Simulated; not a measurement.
# The self-interstitial O_i (4-fold void) in SnO2 (P4_2/mnm) at charge −1, part 2 of 2

Aim: the structure, spin and electronic states of O_i (4-fold void) in SnO2 (P4_2/mnm) with charge −1. The model is a cell of 72 host atoms with 1 O put in.

Plane-wave PAW DFT, r2SCAN; relaxation and single points of a defect supercell at fixed charge in a uniform background.

So far: The starting structure; Relaxing the atoms, r2SCAN.

## 3. Levels and charges at this geometry

Level of this step: plane-wave PAW DFT, r2SCAN; single point of a charged defect supercell on the structure relaxed with r2SCAN; PAW set soft_1.

The relaxed structure is kept and the sampling changed to a 2×2×2 shifted mesh. This run also reports how far each state near the gap is spread, and the spin density at the nuclei.

The sampling is now a 2×2×2 shifted mesh.

File qm1_M1.point/input.yaml:

```yaml
crystal:
  checkpoint: "../qm1_M1.relax.run"
  host: checkpoint
total_charge: -1
basis:
  ecutwfc: 500
  xc_grid: 2
hamiltonian:
  xc: r2scan
  pseudopotentials: { kind: paw, paw: { folder: soft_1 } }
kpoints:
  mp_grid: { grid: [2, 2, 2], shift: [0.5, 0.5, 0.5] }
magnetization:
  spin_polarized: true
  initial_magnetization: 1
  spin_locking: { lock_magnetization: hard }
scf:
  occupations: { method: fermi_dirac, width: 0.01 }
  max_iter: 80
output:
  forces: true
  eigenvalues: true
  charged_corrections:
    epsilon: [4.6, 4.6, 4.91]
    static_epsilon: [13.48, 13.48, 10.42]
    defect_position: [0.0, 0.25, 0.75]
  eigenstates: { localisation: true }
  populations: true
  efg: {}
checkpoint:
  read: "../qm1_M1.relax.run"
  write: "../qm1_M1.point.run"
  compress: false
  write_wavefunctions: false
  write_every: 100000
```

Started as:

```
$ dft run input.yaml --threads 4 --pin off --max-ram 15073MiB --backend cpu --events-out ev --progress --plain --runs-dir out
```

Numbers of over 12 decimals in the logs are rounded to 6 here.

The program printed:

```text
[...]
crystal.checkpoint: the structure is that of <dir>, a `relax` run, at its step 10: its result, under r2scan at a charge of -1 e; 73 atoms read, 0 with a starting moment; crystal.structure_sha256 for this input is
Sn: output.efg is read without spin–orbit coupling, which moves field gradients at and beside such atoms by some per cent and up to a factor of two; PAW files take it under magnetization.noncollinear and magnetization.spin_orbit
[...]
Crystal: 73 atoms, lattice volume = 869.415 Å³
Basis set: ecut = 500 eV, 22119 PW (Γ), exchange–correlation on 144×144×144 points (8 copies of the dense FFT grid, shifted against one another)
Bands: 389, of which v1, the nominal top of the filled ones, is band 316 counted from 1 (315 counted from 0)
Symmetry: 1 space group operations
[...]
k-points: 4 of 8 (time reversal used)
[...]
Stability of the state it starts from, as read at its close in the collinear treatment: not read, because the mixer in use, unlike msr1, does not test its closes by its own steps (another_mixer); its run was given moments
Starting moments: Σ|m| = 1 μB on 73 of 73 sites; this step starts from the density that it was given
[...]
SCF iter   5: F=-172782.918461 eV  HF=-172782.918461 eV  |F-HF|=4.83e-8  |Δ(HF+E_count)|=   9.02e-8  Δρ=2.14e-6 (↑2.14e-6 ↓2.14e-6)  dr2=9.31e-8  dr2_τ=2.19e-9  dr2_m=8.27e-10  M=1.000 μB ∫|m|=1.233 μB  ethr=1.58e-11  ⟨swp⟩=4.1  Hψ=11287  notcnv=0
SCF 1 converged in 5 iterations: F = -172782.918461 eV  dr2 = 9.31e-8
[...]
this state was not tested for a lower state beside it, because the mixer in use, unlike msr1, does not test its closes by its own steps (another_mixer; see scf.mixing.algorithm and scf.lower_state_search)
SCF converged after 5 iterations
Magnetization: 1.0000 μB (316.0000 up, 315.0000 down)
Absolute magnetization: 1.2354 μB (∫|ρ↑−ρ↓|, with the PAW one-centre terms)
[...]
Per-site moments (μB) at R_I (Å): [(-9.068245087268261e-5, 0.844225), (-2.265125082448721e-5, 0.841640), (-0.000152126, 0.849722), [... 70 left out ...]
Free energy (F): -172782.918461 eV
[...]
Internal energy: -172782.918461 eV  (E = F + TS)
E sigma→0 (E₀):  -172782.918461 eV
Fermi energy:    10.818533 (↑ 10.845346, ↓ 10.544057) eV
[...]
--- Forces (eV/Å), atoms counted from 1 ---
  atom   1  Sn     0.00072731    -0.00388866    -0.00049900
  atom   2  Sn     0.00232972    -0.00127423    -0.00711436
  [... 10 atoms left out ...]
  atom  13  Sn     0.00076310     0.00070891    -0.00205353
  atom  14  Sn    -0.00623203     0.00304235     0.00481562
  atom  15  O      0.00428784     0.00043794     0.00340393
  [... 1 atom left out ...]
  atom  17  O     -0.01575389     0.00657292     0.00507841
  [... 14 atoms left out ...]
  atom  32  Sn     0.00343605     0.00672850     0.00506828
  [... 13 atoms left out ...]
  atom  46  O      0.00039434    -0.00199060    -0.00179200
  [... 2 atoms left out ...]
  atom  49  Sn     0.00213659    -0.00891794     0.00288370
  [... 2 atoms left out ...]
  atom  52  O      0.00324131     0.00072122    -0.00080304
  [... 1 atom left out ...]
  atom  54  O     -0.00742234     0.00094092    -0.00069089
  [... 18 atoms left out ...]
  atom  73  O      0.01670925    -0.01032866    -0.00760361
  max |Σ_I F_I| component: 2.78e-3 eV/Å
--- PAW observables at the nuclei: V_zz in 10²¹ V/m², potentials from the cell's mean, atoms counted from 1 ---
  [... 24 lines on atoms farther from the defect left out ...]
  atom  13  Sn V_zz =    -8.115794   η = 0.9342   by run symmetry: allowed
            electrostatic potential = -8175.223735 V   contact ρ = 1310748.707253 e/Å³   contact ρ_s (e/Å³): all electrons -0.953809, valence -0.919768
  atom  14  Sn V_zz =    +4.317038   η = 0.2703   by run symmetry: allowed
[...]
atom  15  O  V_zz =    -9.756603   η = 0.1148   by run symmetry: allowed
[...]
atom  17  O  V_zz =    -8.788675   η = 0.7435   by run symmetry: allowed
[...]
atom  32  Sn V_zz =    +7.173710   η = 0.6418   by run symmetry: allowed
[...]
atom  46  O  V_zz =   -10.497962   η = 0.1637   by run symmetry: allowed
[...]
atom  49  Sn V_zz =    +6.222127   η = 0.4681   by run symmetry: allowed
[...]
atom  52  O  V_zz =   -10.663096   η = 0.3498   by run symmetry: allowed
[...]
atom  54  O  V_zz =   -11.062719   η = 0.1260   by run symmetry: allowed
[...]
atom  73  O  V_zz =    -8.915966   η = 0.7509   by run symmetry: allowed
[...]
F Makov-Payne    = n/a  (the rows are of the electrons' constant alone; dft place-levels tells what screens the charge)
[...]
--- Band table (eV; the first three rows and the last of 8) ---
[...]
[... further k-points left out ...]
--- Löwdin populations: 73 sites ---
  site symbol       q [e]    m [muB]
     0     Sn     12.1514    -0.0004
     1     Sn     12.1528    -0.0002
  [... 10 atoms left out ...]
    12     Sn     12.1602    -0.0168
    13     Sn     12.1666    -0.0202
    14      O      6.8583     0.0205
  [... 1 atom left out ...]
    16      O      6.6938     0.5127
  [... 14 atoms left out ...]
    31     Sn     12.1552    -0.0027
  [... 13 atoms left out ...]
    45      O      6.8636    -0.0037
  [... 2 atoms left out ...]
    48     Sn     12.1571    -0.0010
  [... 2 atoms left out ...]
    51      O      6.8594     0.0047
  [... 1 atom left out ...]
    53      O      6.8539     0.0105
  [... 18 atoms left out ...]
    72      O      6.6927     0.5160
  spilling = 0.005083 (of n_electrons = 631.000000)
```

Elapsed: 5.6 min, on 4 threads of Arm Neoverse V2, shared host; peak memory 8 GiB.

In the SCF lines HF is the Harris–Foulkes energy and dr2 the Hartree energy of the density residual, in eV; the loop may stop once dr2 is under the threshold and the program's other checks hold. Hψ counts applications of the Hamiltonian.

Under r2SCAN at a 2×2×2 shifted mesh the largest force component on this structure is 0.02 eV/Å.

States next to the filling edge at the first k-point, on the run's own zero (eigenstates.tsv). The participation number counts the atoms that a state is spread over, of 73; bands count from 0.

```
spin  band  energy (eV)  occupation  participation  largest share on  share
down   309        8.563        1.00           29.8               O36   0.07
down   310        8.582        1.00           18.6               O73   0.13
down   311        8.726        1.00           15.6               O15   0.17
down   312        8.836        1.00           41.2               O10   0.06
down   313        9.212        1.00            4.8               O73   0.38
down   314        9.227        1.00            5.6               O17   0.34
down   315       11.924        0.00           70.4              Sn31   0.02
down   316       12.110        0.00            2.8               O73   0.42
down   317       13.445        0.00           50.8              Sn50   0.04
down   318       13.466        0.00           49.5              Sn68   0.04
down   319       13.660        0.00           69.3              Sn19   0.02
  up   310        8.534        1.00           32.3               O63   0.07
  up   311        8.627        1.00           22.0               O15   0.12
  up   312        8.797        1.00           38.7               O17   0.06
  up   313        8.947        1.00            7.1               O73   0.25
  up   314        9.032        1.00           10.7               O17   0.17
  up   315        9.783        1.00            3.4               O17   0.38
  up   316       11.913        0.00           70.0              Sn43   0.02
  up   317       13.421        0.00           50.3              Sn32   0.04
  up   318       13.442        0.00           49.7              Sn68   0.04
  up   319       13.644        0.00           70.0              Sn19   0.02
  up   320       14.160        0.00           61.2              Sn31   0.03
```

Under r2SCAN at the first k-point of a 2×2×2 shifted mesh, the highest filled state is spin up, spread over 3 of 73 atoms, and the lowest empty one, 2.13 eV above it, is spin up, spread over 70 of 73 atoms.

Valence electrons by atom (Löwdin), nearest atoms first, with the excess over far atoms of the same element, which can also hold differences between inequivalent host sites (the log counts sites from 0):

```
atom  distance from the centre (Å)  electrons  excess
 O73                          0.86      6.693  -0.175
 O54                          1.98      6.854  -0.014
 O52                          2.16      6.859  -0.008
 O15                          2.19      6.858  -0.009
Sn14                          2.44     12.167   0.013
Sn13                          2.46     12.160   0.006
Sn32                          2.46     12.155   0.001
Sn49                          2.54     12.157   0.003
```

The largest moments in the atoms' spheres: O73 0.47, O17 0.46, O10 0.02, O15 0.02, O54 0.01, O36 0.01 μB.

Isotropic hyperfine couplings from the contact spin densities (Fermi contact term with core polarisation, no dipolar part), the largest:

```
atom  isotope  distance from the centre (Å)  contact spin density (e/Å³)  A (MHz)
Sn14    119Sn                          2.44                        -1.49    369.7
Sn13    119Sn                          2.46                       -0.954    236.9
 Sn7    119Sn                          3.39                       -0.944    234.5
 O17      17O                          2.87                        0.581    -52.2
 O73      17O                          0.86                        0.577    -51.8
Sn68    119Sn                          5.36                       -0.110     27.4
Sn50    119Sn                          5.31                       -0.102     25.4
Sn32    119Sn                          2.46                      -0.0991     24.6
Sn20    119Sn                          3.45                      -0.0451     11.2
Sn44    119Sn                          6.64                      -0.0422     10.5
```

From the caveats of place-levels on the r2SCAN run of this state at a 2×2×2 shifted mesh, each cut to its opening words:

- charge −1 (1 μB): its displacements don't fall off away from the defect: farther atoms stand 0.034 Å off the host's places
- charge −1 (1 μB): flagged: stability check not made

## 4. What came out

```
charge                                                                 : −1
total moment                                                           : 1.00 μB, locked in the input
energy gained in the first finished relaxation of this state as set up : 6.44 eV, from the start as set up
largest displacement from the places given at the start                : 0.99 Å
neighbours of O73                                                      : Sn 2.01, O 2.04, Sn 2.12, O 2.41, O 2.54, O 2.65, Sn 2.70 Å
highest filled state at the first k-point                              : spin up, spread over 3 of 73 atoms
lowest empty state at the first k-point                                : 2.13 eV above it, spin up, spread over 70 of 73 atoms
largest moment in an atom's sphere                                     : 0.47 μB on O73; 1 other comes within a tenth of that
largest contact hyperfine coupling                                     : 370 MHz (119Sn, Sn14)
```

At charge −1 the cell relaxes by 6.44 eV from its start (a figure that depends in part on that start) in its first finished relaxation; after the last one (r2SCAN) atoms stand up to 0.99 Å from the places given at the start; at the first k-point the highest filled state is spread over 3 of 73 atoms and the lowest empty one lies 2.13 eV above it. place-levels (r2SCAN) holds charge −1 at 1 μB, and puts (0/−1) at 2.39 eV (no change of the lowest state) and (−1/−2) at 2.30 eV (no change of the lowest state) above the valence top, with a gap of 1.80 eV. The energy fell by 6.444 eV from the randomly displaced start; against the sites as typed, O17 ends farthest off, by 0.99 Å, once the mean shift is taken out. O73 ends 0.86 Å from where it was put, so the defect's name tells the start alone. Against a neutral run at the same places, place-levels reads the difference in charge as narrow (1.27 Å where it is widest against the cell, wide from 1.65 Å); the carrier so read can be that of either run. Limits: r2SCAN makes the gap too small and tends to spread out bound carriers; spin–orbit coupling, which can matter with heavy atoms, is left out.

[Logs are printed without paths, hosts, clocks, repeated set-up lines and the standing remarks that a program may print on its own settings, such as how far it seeks lower states.]

[Hosts, paths, dates, database ids (printed as entryN), source tags and the programs' standing remarks are cut or masked in the printed files.]

[A defect's name tells the site on which it was built; relaxed atoms can leave that site.]

[For some hosts the program warned that the k-mesh of the response run may be too coarse for force constants and the static dielectric constant; such warnings are not shown here.]
